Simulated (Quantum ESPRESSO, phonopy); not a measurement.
## LiCl: energy less the reference against volume, fitted and tested on a withheld row

The database entry behind the starting cell differs from later determinations by our own check (0.1 to 0.3 % short, probably kX units), so it need not match the best structure at ambient conditions.

System: LiCl, 1 Li and 1 Cl in the cell, space group Fm-3m. From the study “Grüneisen parameters and expansion of LiCl (Fm-3m)”.

Method: DFT PBE+D3(BJ), scalar-relativistic, plane waves, GBRV ultrasoft pseudopotentials (Quantum ESPRESSO 7.5). Settings shared by all rows: cutoff 45 Ry. The supercell is 8.9 Å across at its narrowest and was not tested against a larger one: only its own wavevectors are exact, and acoustic branches between them, with the entropy at low temperature, can be off.

The table, with one value held back:

```csv
volume (Å³/atom),energy less the reference (meV/atom)
15.474,1.819
15.713,0.457
15.952,0.000
16.192,0.384
16.431,?
16.75,4.190
```

Q: What energy less the reference should the row at volume = 16.431 Å³/atom hold? Fit a suitable law to the other rows.

**Law.** Energy against volume follows the Birch–Murnaghan form, which is a polynomial in the Eulerian strain: second order (which fixes B′ at 4), a parabola in t = (V/16.192)^(−2/3) − 1. In symbols, E = c0 + c1 t + c2 t², with energy less the reference in meV/atom.

**Fit.** Least squares on 5 rows gives c0 = 0.38152, c1 = -79.0243 and c2 = 4097.97.

```csv
volume (Å³/atom),t,computed,fit,computed − fit
15.474,0.030699,1.819,1.8176,0.0014
15.713,0.020221,0.457,0.4592,-0.0022
15.952,0.010005,0.000,0.0011,-0.0011
16.192,0,0.384,0.3815,0.0025
16.75,-0.022334,4.190,4.1906,-0.0006
```

The slope vanishes at t = 0.009642, so the minimum lies at V = 16.192 × (1 + t)^(−3/2) = 15.96 Å³/atom. There B = V d²E/dV² = (4/9)(1 + t)² (d²E/dt²) / V = 37.3 GPa.

**Prediction.** At volume = 16.431 Å³/atom, t = -0.0097208, so the law predicts 1.5369 meV/atom. The computed value is 1.543 meV/atom, 0.0061 above the prediction. The row lies between fitted rows, so this is an interpolation. The miss is 3.6 times the rms residual of the fit, 0.0017.

Measured cost of this study's runs, whether or not they are used above (PBE+D3(BJ), LiCl, cutoff 45 Ry), on shared hosts:

| program | run | atoms | k-mesh | supercell | hardware | runs | wall time |
| --- | --- | --- | --- | --- | --- | --- | --- |
| Quantum ESPRESSO's pw.x | SCF | 2 | 6×6×6 | – | 4 MPI ranks of Arm Neoverse V1 | 1 | 2.2 s |
| Quantum ESPRESSO's pw.x | cell relaxation | 2 | 8×8×8 | – | 4 MPI ranks of Arm Neoverse V1 | 1 | 14 s |
| Quantum ESPRESSO's pw.x | SCF | 2 | 8×8×8 | – | 4 MPI ranks of Arm Neoverse V1 | 6 | 3.1 to 3.2 s each |
| Quantum ESPRESSO's ph.x | phonons by linear response | 2 | 8×8×8 | – | 4 MPI ranks of Arm Neoverse V1 | 6 | 35 to 37 s each |
| Quantum ESPRESSO's pw.x | SCF | 54 in the unit cell | 2×2×2 | 3×3×3 | 2 MPI ranks of Arm Neoverse V1 | 7 | 21 to 22 min each |
| Quantum ESPRESSO's d3hess.x | Hessian of the dispersion term | 2 | 8×8×8 | – | 1 thread of Arm Neoverse V1 | 4 | 1.7 to 1.9 s each |

Each time is that of one step. Some steps read the files of earlier runs, which need not all be listed here.

[Logs are printed without paths, hosts, clocks, repeated set-up lines and the standing remarks that a program may print on its own settings, such as how far it seeks lower states.]

[Hosts, paths, dates, database ids (printed as entryN), source tags and the programs' standing remarks are cut or masked in the printed files.]

[A step with changed settings may run another functional than the one named; its input shows which.]
